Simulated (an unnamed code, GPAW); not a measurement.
## TiSeO (model structure) sheet: optical absorption

Aim: how much light one layer of TiSeO (model structure) absorbs, and at which energies. The structure is a model built here, which may or may not match a known phase. The cell is first relaxed with the unnamed code.

Main program and level: GPAW 26.7.0; DFT, RPBE, plane-wave PAW (GPAW data sets), scalar-relativistic, RPA, optical limit.

## 1. Starting point

The cell holds 3 atoms: 1 Se, 1 Ti and 1 O. Cell: a = 3.170 Å, b = 3.170 Å, c = 29.108 Å, α = 90.0°, β = 90.0°, γ = 120.0°. All S replaced by O in a single layer of TiSeS. Vacuum lies along c. The height across the vacuum is the one that the program set for its solve, not the one typed.

## 2. Relaxation

Spectra hang on bond lengths, so the cell is first brought to its minimum.

This step: DFT, RPBE, plane-wave PAW, default files, scalar-relativistic, relaxation (unnamed code).

Contents of input.yaml:

```yaml
crystal:
  lattice:
    - [3.1702466686, -2.9e-09, 0.0]
    - [-1.5851233318, 2.7455141527, 0.0]
    - [0.0, 0.0, 18.92030911]
  atoms:
    - { symbol: Se, position: [0.6666666667, 0.3333333333, 0.57013807] }
    - { symbol: Ti, position: [0.0, 0.0, 0.49375367] }
    - { symbol: O, position: [0.3333333333, 0.6666666667, 0.42986193] }
  periodic: [true, true, false]
kpoints:
  mp_grid: { grid: [8, 8, 1] }
scf:
  occupations: { method: fermi_dirac, width: 0.05 }
hamiltonian:
  xc: rpbe
output:
  forces: true
  stress: true
  write_density: true
  write_potential: true
  elf: true
  volumetric_format: npy
relax:
  f_tol: 0.02
  max_steps: 50
  cell: {}
```

The run is started by

```bash
$ dft run input.yaml --threads 1 --pin off --max-ram 4096MiB --backend cpu --events-out ev --progress --plain --runs-dir out
```

Numbers of over 12 decimals in the logs are rounded to 6 here.

Output:

```text
Warning: crystal.periodic: the lattice vector that does not repeat stood 0.000° off the slab's normal, 18.920 Å along it as the deck builds it. The run solves the slab on a vector along the normal, 29.108 Å long, with every atom where it was (on the deck's vector they left 16.27 Å outside them, and the widest stretch free of ions among them is 1.45 Å). A fractional position that the run reports is one of the run's ce [...]
crystal.periodic: the lattice vector that does not repeat stood 0.000° off the slab's normal, 18.920 Å along it as the deck builds it. The run solves the slab on a vector along the normal, 29.108 Å long, with every atom where it was (on the deck's vector they left 16.27 Å outside them, and the widest stretch free of ions among them is 1.45 Å). A fractional position that the run reports is one of the run's cell, which [...]
Engine: dft, aarch64-unknown-linux-gnu
Pseudopotentials: kind: paw
Pseudopotential: Se, paw, valence charge 16, recommended cutoff 420 eV (normal), Se.paw
Pseudopotential: Ti, paw, valence charge 12, recommended cutoff 420 eV (normal), Ti.paw
Pseudopotential: O, paw, valence charge 6, recommended cutoff 420 eV (normal), O.paw
Functional definition: RPBE
  parameter kappa = 0.804
  parameter beta = 0.066725
  exchange = rpbe_x(kappa = kappa, mu = beta*pi^2/3)
  correlation = pbe_c(beta = beta)
Crystal: 3 atoms, lattice volume = 253.356 Å³
Basis set: ecut = 420 eV, 4945 PW (Γ), exchange–correlation on 48×48×400 points (8 copies of the dense FFT grid, shifted against one another)
Bands: 21, of which v1, the nominal top of the filled ones, is band 17 counted from 1 (16 counted from 0)
Symmetry: 6 space group operations
Space group: P3m1 (ITA 156), of the structure as read, at distance tolerance 6.3e-5 Å
k-points: 10 of 64 (time reversal used)
Non-local potential: Se, projectors of the file, l = 0: 2, l = 1: 2, l = 2: 3, l = 3: 1
Non-local potential: Ti, projectors of the file, l = 0: 3, l = 1: 2, l = 2: 3, l = 3: 1
Non-local potential: O, projectors of the file, l = 0: 2, l = 1: 2, l = 2: 1
PAW form: soft (Blöchl's): semilocal exchange-correlation on the pseudo side does not see the compensation charge
PAW frozen core: Se, regenerated for the run's functional, and the local potential with it (the file was generated under x = pbe(κ = 0.804, μ = 0.219515), c = pbe(β = 0.066725))
PAW frozen core: Ti, regenerated for the run's functional, and the local potential with it (the file was generated under x = pbe(κ = 0.804, μ = 0.219515), c = pbe(β = 0.066725))
PAW frozen core: O, regenerated for the run's functional, and the local potential with it (the file was generated under x = pbe(κ = 0.804, μ = 0.219515), c = pbe(β = 0.066725))
PAW one-centre angular grid: Se, 590 points (default); XC on 64 Gauss nodes
PAW one-centre angular grid: Ti, 590 points (default); XC on 64 Gauss nodes
PAW one-centre angular grid: O, 110 points (default); XC on 64 Gauss nodes
Initial density: superposition of atomic densities (neutral atoms: chi_scale 0, normalization atom), corrected by the library's trained network
Initial wavefunctions: pseudopotential atomic-orbital guess
Functional: x = rpbe, c = pbe(β = 0.066725)
SCF iter   1: F=—  HF=-8550.141839 eV  |F-HF|=—  |Δ(HF+E_count)|=         —  Δρ=2.74e-3  dr2=8.73e-2  ethr=1.77e-3  ⟨swp⟩=12.1  Hψ=1480  notcnv=0
preconditioner: auto → LDOS  [insulator: Δε(μ)=0.274 eV  Ē_g=8.088 eV  σ=0.050 eV  W_gap=0.87  n_scr=18 (ndim 8)  ℏωp=9.3 eV  f_vac=0.793  D(μ)=0.20/eV (n_scr^D=2)  ε∞_Penn≈2.3  β→1.0]
SCF iter   2: F=—  HF=-8550.181579 eV  |F-HF|=—  |Δ(HF+E_count)|=   3.97e-2  Δρ=5.86e-3  dr2=5.35e-1  ethr=2.57e-4  ⟨swp⟩=4.4  Hψ=539  notcnv=0  recentre
SCF iter   3: F=—  HF=-8550.136103 eV  |F-HF|=—  |Δ(HF+E_count)|=   4.55e-2  Δρ=1.47e-3  dr2=2.35e-2  ethr=2.57e-4  ⟨swp⟩=3.5  Hψ=413  notcnv=0
SCF iter   4: F=—  HF=-8550.134800 eV  |F-HF|=—  |Δ(HF+E_count)|=   1.30e-3  Δρ=4.01e-4  dr2=5.19e-4  ethr=6.92e-5  ⟨swp⟩=2.2  Hψ=378  notcnv=0
SCF iter   5: F=—  HF=-8550.134841 eV  |F-HF|=—  |Δ(HF+E_count)|=   4.12e-5  Δρ=1.19e-4  dr2=4.23e-5  ethr=1.53e-6  ⟨swp⟩=3.2  Hψ=402  notcnv=0
SCF iter   6: F=—  HF=-8550.134729 eV  |F-HF|=—  |Δ(HF+E_count)|=   1.11e-4  Δρ=7.30e-5  dr2=1.54e-5  ethr=1.24e-7  ⟨swp⟩=3.0  Hψ=437  notcnv=0
SCF iter   7: F=—  HF=-8550.134731 eV  |F-HF|=—  |Δ(HF+E_count)|=   1.37e-6  Δρ=2.90e-5  dr2=2.49e-6  ethr=4.52e-8  ⟨swp⟩=2.1  Hψ=280  notcnv=0
SCF iter   8: F=—  HF=-8550.134732 eV  |F-HF|=—  |Δ(HF+E_count)|=   6.70e-7  Δρ=8.53e-6  dr2=1.96e-7  ethr=7.33e-9  ⟨swp⟩=2.8  Hψ=325  notcnv=0
SCF iter   9: F=-8550.134732 eV  HF=-8550.134732 eV  |F-HF|=1.08e-8  |Δ(HF+E_count)|=   9.70e-8  Δρ=3.42e-6  dr2=2.60e-8  ethr=2.94e-10  ⟨swp⟩=14.1  Hψ=1867  notcnv=0
SCF 1 converged in 9 iterations: F = -8550.134732 eV  dr2 = 2.60e-8
  greatest PAW one-centre occupation: 1.000 electrons in one spin orbital (limit 2), on the Se atom at site 0 (counted from 0), in its partial waves of l = 2
relax step   1: F+E_penalty+E_count = -8550.13473162 eV  Δ(F+E_penalty+E_count) = +0.000e0 eV  max|allowed force component| = 8.216e0 eV/Å  Δτ_max = 0.0000 Å  P = +8.186 N/m  Ω = 253.356 Å³  fix = [c, alpha, beta]  reactions: c +0.000 N/m  (9 SCF iters, dr2 threshold 1.00e-7 eV, accepted)
Crystal: 3 atoms, lattice volume = 261.902 Å³
Basis set: ecut = 420 eV, 5233 PW (Γ), exchange–correlation on 48×48×400 points (8 copies of the dense FFT grid, shifted against one another)
Initial density: handed on by an earlier stage of this run
Initial wavefunctions: those handed on with the density
iter 1 solved again at ethr=2.50e-3 eV; its pass at ethr=3.10e-3 eV (dr2=8.50e-1 eV) is discarded
SCF iter   1: F=—  HF=-8551.826847 eV  |F-HF|=—  |Δ(HF+E_count)|=         —  Δρ=1.25e-2  dr2=8.48e-1  ethr=2.50e-3  ⟨swp⟩=1.6  Hψ=1765  notcnv=0
preconditioner: auto → LDOS  [insulator: Δε(μ)=0.354 eV  Ē_g=8.482 eV  σ=0.050 eV  W_gap=0.92  n_scr=16 (ndim 8)  ℏωp=9.2 eV  f_vac=0.792  D(μ)=0.17/eV (n_scr^D=2)  ε∞_Penn≈2.2  β→1.0]
SCF iter   2: F=—  HF=-8552.026344 eV  |F-HF|=—  |Δ(HF+E_count)|=   1.99e-1  Δρ=1.78e-2  dr2=3.55e0  ethr=2.49e-3  ⟨swp⟩=4.7  Hψ=504  notcnv=0  defer=1  recentre
SCF iter   3: F=—  HF=-8551.714890 eV  |F-HF|=—  |Δ(HF+E_count)|=   3.11e-1  Δρ=5.17e-3  dr2=3.65e-1  ethr=2.49e-3  ⟨swp⟩=3.6  Hψ=454  notcnv=0
SCF iter   4: F=—  HF=-8551.682798 eV  |F-HF|=—  |Δ(HF+E_count)|=   3.21e-2  Δρ=1.11e-3  dr2=1.46e-3  ethr=1.07e-3  ⟨swp⟩=3.1  Hψ=355  notcnv=0
SCF iter   5: F=—  HF=-8551.683804 eV  |F-HF|=—  |Δ(HF+E_count)|=   1.01e-3  Δρ=3.50e-4  dr2=2.73e-4  ethr=4.29e-6  ⟨swp⟩=3.5  Hψ=553  notcnv=0
[...]
SCF iter   7: F=—  HF=-8551.780704 eV  |F-HF|=—  |Δ(HF+E_count)|=   2.45e-6  Δρ=1.37e-5  dr2=6.45e-7  ethr=8.82e-10  ⟨swp⟩=15.5  Hψ=2223  notcnv=0
SCF iter   8: F=-8551.780704 eV  HF=-8551.780704 eV  |F-HF|=7.18e-9  |Δ(HF+E_count)|=   4.84e-7  Δρ=7.16e-6  dr2=1.23e-7  ethr=8.82e-10  ⟨swp⟩=13.7  Hψ=1770  notcnv=0
SCF 3 converged in 8 iterations: F = -8551.780704 eV  dr2 = 1.23e-7
  Residual-converged pass: ⟨swp⟩=1.0  Hψ=250  notcnv=0  max |occ|·‖R‖ = 6.9e-9 eV (tolerance 1.0e-8 eV)  dr2=1.23e-7  dr2_onsite=7.55e-9  max |Δocc| = 7.2e-11
relax step   3: F+E_penalty+E_count = -8551.78070448 eV  Δ(F+E_penalty+E_count) = -9.682e-2 eV  max|allowed force component| = 2.643e-1 eV/Å  Δτ_max = 0.0634 Å  P = +1.526 N/m  Ω = 263.349 Å³  energy of the carried Pulay correction = -2.798e-3 eV  fix = [c, alpha, beta]  reactions: c +0.000 N/m  (8 SCF iters, dr2 threshold 3.00e-7 eV, accepted)
[...]
relax step   4: F+E_penalty+E_count = -8551.78485149 eV  Δ(F+E_penalty+E_count) = -4.147e-3 eV  max|allowed force component| = 1.170e-1 eV/Å  Δτ_max = 0.0076 Å  P = +1.078 N/m  Ω = 264.116 Å³  energy of the carried Pulay correction = -3.009e-3 eV  fix = [c, alpha, beta]  reactions: c +0.000 N/m  (5 SCF iters, dr2 threshold 3.00e-7 eV, accepted)
[...]
relax step   5: F+E_penalty+E_count = -8551.78754328 eV  Δ(F+E_penalty+E_count) = -2.692e-3 eV  max|allowed force component| = 1.116e-2 eV/Å  Δτ_max = 0.0014 Å  P = -0.019 N/m  Ω = 267.253 Å³  energy of the carried Pulay correction = -3.862e-3 eV  fix = [c, alpha, beta]  reactions: c -0.000 N/m  (7 SCF iters, dr2 threshold 3.00e-7 eV, accepted)
[...]
relax step   6: F+E_penalty+E_count = -8551.79269641 eV  Δ(F+E_penalty+E_count) = -5.153e-3 eV  max|allowed force component| = 1.092e-2 eV/Å  Δτ_max = 0.0000 Å  P = +0.084 N/m  Ω = 267.253 Å³  fix = [c, alpha, beta]  reactions: c +0.000 N/m  stress off target by 8.44e-2 N/m on what of the cell is left free  SCF on the basis re-selected at this cell (its energy is not comparable with the rows above)  (9 SCF iters)
[...]
relax step   7: F+E_penalty+E_count = -8551.79266539 eV  Δ(F+E_penalty+E_count) = +3.102e-5 eV  max|allowed force component| = 7.476e-5 eV/Å  Δτ_max = 0.0004 Å  P = +0.004 N/m  Ω = 267.470 Å³  energy of the carried Pulay correction = -5.486e-5 eV  fix = [c, alpha, beta]  reactions: c +0.000 N/m  (6 SCF iters, dr2 threshold 1.11e-8 eV, accepted)
iter 1 solved again at ethr=1.17e-6 eV; its pass at ethr=3.10e-3 eV (dr2=3.99e-4 eV) is discarded
SCF iter   1: F=—  HF=-8551.792214 eV  |F-HF|=—  |Δ(HF+E_count)|=         —  Δρ=3.20e-5  dr2=6.59e-8  ethr=1.17e-6  ⟨swp⟩=5.0  Hψ=2043  notcnv=0
eigensolver tolerance schedule: the retry pair's looser diagonalisation over-reported the residual by 6055.43 of it (diagonalisation noise at an unbounded share of the residual, at the tolerance the schedule requests for it); recorded, not acted on — ethr = c·dr2/N_el stays at c = 1.0e-1
preconditioner: auto → LDOS  [insulator: Δε(μ)=0.186 eV  Ē_g=8.447 eV  σ=0.050 eV  W_gap=0.64  n_scr=16 (ndim 8)  ℏωp=9.1 eV  f_vac=0.794  D(μ)=0.63/eV (n_scr^D=6)  ε∞_Penn≈2.2  β→1.0]
SCF iter   2: F=—  HF=-8551.792699 eV  |F-HF|=—  |Δ(HF+E_count)|=   4.85e-4  Δρ=4.13e-6  dr2=7.71e-8  ethr=1.94e-10  ⟨swp⟩=5.5  Hψ=697  notcnv=0
SCF iter   3: F=—  HF=-8551.792699 eV  |F-HF|=—  |Δ(HF+E_count)|=   3.82e-9  Δρ=4.89e-6  dr2=1.78e-7  ethr=1.94e-10  ⟨swp⟩=2.9  Hψ=323  notcnv=0  recentre
SCF iter   4: F=—  HF=-8551.792698 eV  |F-HF|=—  |Δ(HF+E_count)|=   1.63e-6  Δρ=7.68e-7  dr2=4.49e-9  ethr=1.94e-10  ⟨swp⟩=2.6  Hψ=285  notcnv=0
SCF iter   5: F=—  HF=-8551.792699 eV  |F-HF|=—  |Δ(HF+E_count)|=   1.41e-6  Δρ=6.92e-7  dr2=2.94e-9  ethr=1.32e-11  ⟨swp⟩=3.1  Hψ=362  notcnv=0
SCF iter   6: F=—  HF=-8551.792699 eV  |F-HF|=—  |Δ(HF+E_count)|=   1.57e-7  Δρ=1.52e-7  dr2=1.24e-10  ethr=8.66e-12  ⟨swp⟩=2.1  Hψ=277  notcnv=0
SCF iter   7: F=-8551.792699 eV  HF=-8551.792699 eV  |F-HF|=2.27e-9  |Δ(HF+E_count)|=   5.70e-8  Δρ=3.82e-8  dr2=1.24e-11  ethr=1.00e-12  ⟨swp⟩=10.1  Hψ=1499  notcnv=0
SCF 8 converged in 7 iterations: F = -8551.792699 eV  dr2 = 1.24e-11
relax step   8: F+E_penalty+E_count = -8551.79269921 eV  Δ(F+E_penalty+E_count) = -3.382e-5 eV  max|allowed force component| = 8.399e-5 eV/Å  Δτ_max = 0.0000 Å  P = +0.004 N/m  Ω = 267.470 Å³  fix = [c, alpha, beta]  reactions: c +0.000 N/m  stress off target by 4.16e-3 N/m on what of the cell is left free  SCF on the basis re-selected at this cell (its energy is not comparable with the rows above)  (7 SCF iters)
basis re-selected at this cell: Δ(F+E_penalty+E_count) = -3.382e-5 eV, ΔP = +0.001 N/m vs the last step (what re-selecting the basis moved, of the pressure what is left beyond the Pulay correction that the steps carried, after the strain that the cell walked since its last selection, with what the two solves' SCF thresholds leave and, on support functions, any second-order correction that the steps lacked; it is no m [...]
WARN: The output density's exchange-correlation potential varies sharply where the density is thin. Do not read a vacuum level from v_tot or v_xc, or from such a field of the output density. On a cell that repeats whose density bears no net charge and no dipole along the vacuum's axis use v_es (v_loc + v_h of the components); under efield.dipole_correction with no amplitude use v_es + v_field, which holds any externa [...]
SCF converged after 7 iterations
Free energy (F): -8551.792699 eV
Harris-Foulkes:  -8551.792699 eV  (|F-HF|=2.27e-9)
Internal energy: -8551.786129 eV  (E = F + TS)
E sigma→0 (E₀):  -8551.789414 eV
Entropy (-TS):   -0.006570 eV (-2.190 meV/atom)
Fermi energy:    -4.249027 eV
--- Per-component energies (eV) ---
  E_band       = -1064.040150
  E_kinetic    = 564.734849
  E_local      = -71387.083315  (includes V_loc(G=0)·N_el)
  E_nonlocal   = -545.719520
  E_hartree    = 35300.533522
  E_xc         = -276.976579
  E_vxc        = -315.275584  (∫ρ·V_xc dr)
  E_paw        = -3126.158785  (= ΣΔE_a)
  E_vpaw       = 18.234227  (= ΣTr[D̂ρ^β])
  E_aug_tail   = 0.001961  (compensation charges beyond the density's cutoff)
  E_ewald      = 30919.229508
  E_core_change = -0.347770  (= ΣΔE_core)
  E_smearing   = -0.006570  (= −TS)
  E_closure    = 0.000000  (closes the sum)
  Σ components = -8551.792699   (vs F -8551.792699, Δ=0.00e0)
--- Forces (eV/Å), atoms counted from 1 ---
  atom   1  Se     0.00000000    -0.00000000    -0.00002711
  atom   2  Ti     0.00000000     0.00000000     0.00008427
  atom   3  O      0.00000000     0.00000000    -0.00005630
  max |Σ_I F_I| component: 8.63e-7 eV/Å
--- 2D stress c σ (N/m, compression-positive) ---
        0.004156       0.000000       0.000000
        0.000000       0.004156       0.000000
        0.000000       0.000000       0.000000
  P = ½ c Tr σ = 0.0042 N/m
--- Band table (eV; the first three rows and the last of 10) ---
  k-point 0: bands = [... 13 lower, -10.1072, -7.4647, -4.2908, -4.2908, -3.7824, -3.7824, -3.2957, -1.3803]
  k-point 1: bands = [... 13 lower, -9.8964, -7.2385, -5.4336, -4.8321, -3.9433, -3.3551, -2.8962, -1.5036]
  k-point 2: bands = [... 13 lower, -9.5801, -7.5156, -6.7641, -5.4250, -4.0226, -3.1049, -2.9687, -1.9199]
  k-point 9: bands = [... 13 lower, -9.5077, -8.4299, -7.5726, -7.2739, -3.9975, -3.4941, -2.9671, -2.3352]
  the weakly bound empty levels are not read free of the cell's end (no_gap_told)
--- Relaxed structure (6 steps of the walk, 6 accepted, 2 SCFs on fresh bases) ---
  F+E_penalty+E_count = -8551.79269921 eV   max|allowed force component| = 8.399e-5 eV/Å   (the final SCF, on the basis selected at the relaxed cell)
  cell:  # Å, volume = 267.4701 Å³
    - [3.257355, -2.9728764311527343e-9, 0]
    - [-1.628677, 2.820952, 0]
    - [0, 0, 29.108136]
  atoms:
    - { symbol: Se, position: [0.666667, 0.333333, 0.372640] }
    - { symbol: Ti, position: [0, 0, 0.311871] }
    - { symbol: O, position: [0.333333, 0.666667, 0.286429] }
```

Elapsed: 50 s, on 1 thread of Arm Neoverse V1, shared host; peak memory 0.46 GiB.

With the open boundary the program solves in a cell lengthened to 29.1 Å along the normal; volumes below are of that cell.

Step by step:

| step | energy less that of the first step (eV) | largest force component (eV/Å) | volume (Å³) |
| --- | --- | --- | --- |
| 1 | 0.0000 | 8.2156 | 253.36 |
| 2 | -1.5492 | 1.9435 | 261.90 |
| 3 | -1.6460 | 0.2643 | 263.35 |
| 4 | -1.6501 | 0.1170 | 264.12 |
| 5 | -1.6528 | 0.0112 | 267.25 |
| 6* | -1.6580 | 0.0109 | 267.25 |
| 7 | -1.6579 | 0.0001 | 267.47 |
| 8* | -1.6580 | 0.0001 | 267.47 |

Relaxation steps marked * repeat the geometry before them on a plane-wave basis chosen anew for their cell, so energy and pressure can jump there.

Forces are held to the 6 operations that the run works with; a distortion that breaks them can't arise in this run.

| cell as run | before | after | change |
| --- | --- | --- | --- |
| a (Å) | 3.170 | 3.257 | +2.7 % |
| b (Å) | 3.170 | 3.257 | +2.7 % |

The atoms that moved most (Å, along periodic axes as changes of fractional coordinates times the final cell, across vacuum about the mean position):

| atom | dx | dy | dz | length |
| --- | --- | --- | --- | --- |
| Ti2 | 0.000 | 0.000 | -0.264 | 0.264 |
| O3 | 0.000 | 0.000 | 0.204 | 0.204 |
| Se1 | 0.000 | 0.000 | 0.060 | 0.060 |

The relaxed structure:

```xyz
3
Lattice="3.2574 0.0000 0.0000 -1.6287 2.8210 0.0000 0.0000 0.0000 29.1081" Properties=species:S:1:pos:R:3
Se    1.6287    0.9403   10.8469
Ti    0.0000    0.0000    9.0780
O     0.0000    1.8806    8.3374
```

The relaxation ends with a largest force component of 8.4e-5 eV/Å.

(Continued in part 2 of 2.)

[Machine, clock and banner lines and Python warnings are left out of the logs.]

[Logs are printed without paths, hosts, clocks, repeated set-up lines and the standing remarks that a program may print on its own settings, such as how far it seeks lower states.]

[Hosts, paths, dates, database ids (printed as entryN), source tags and the programs' standing remarks are cut or masked in the printed files.]
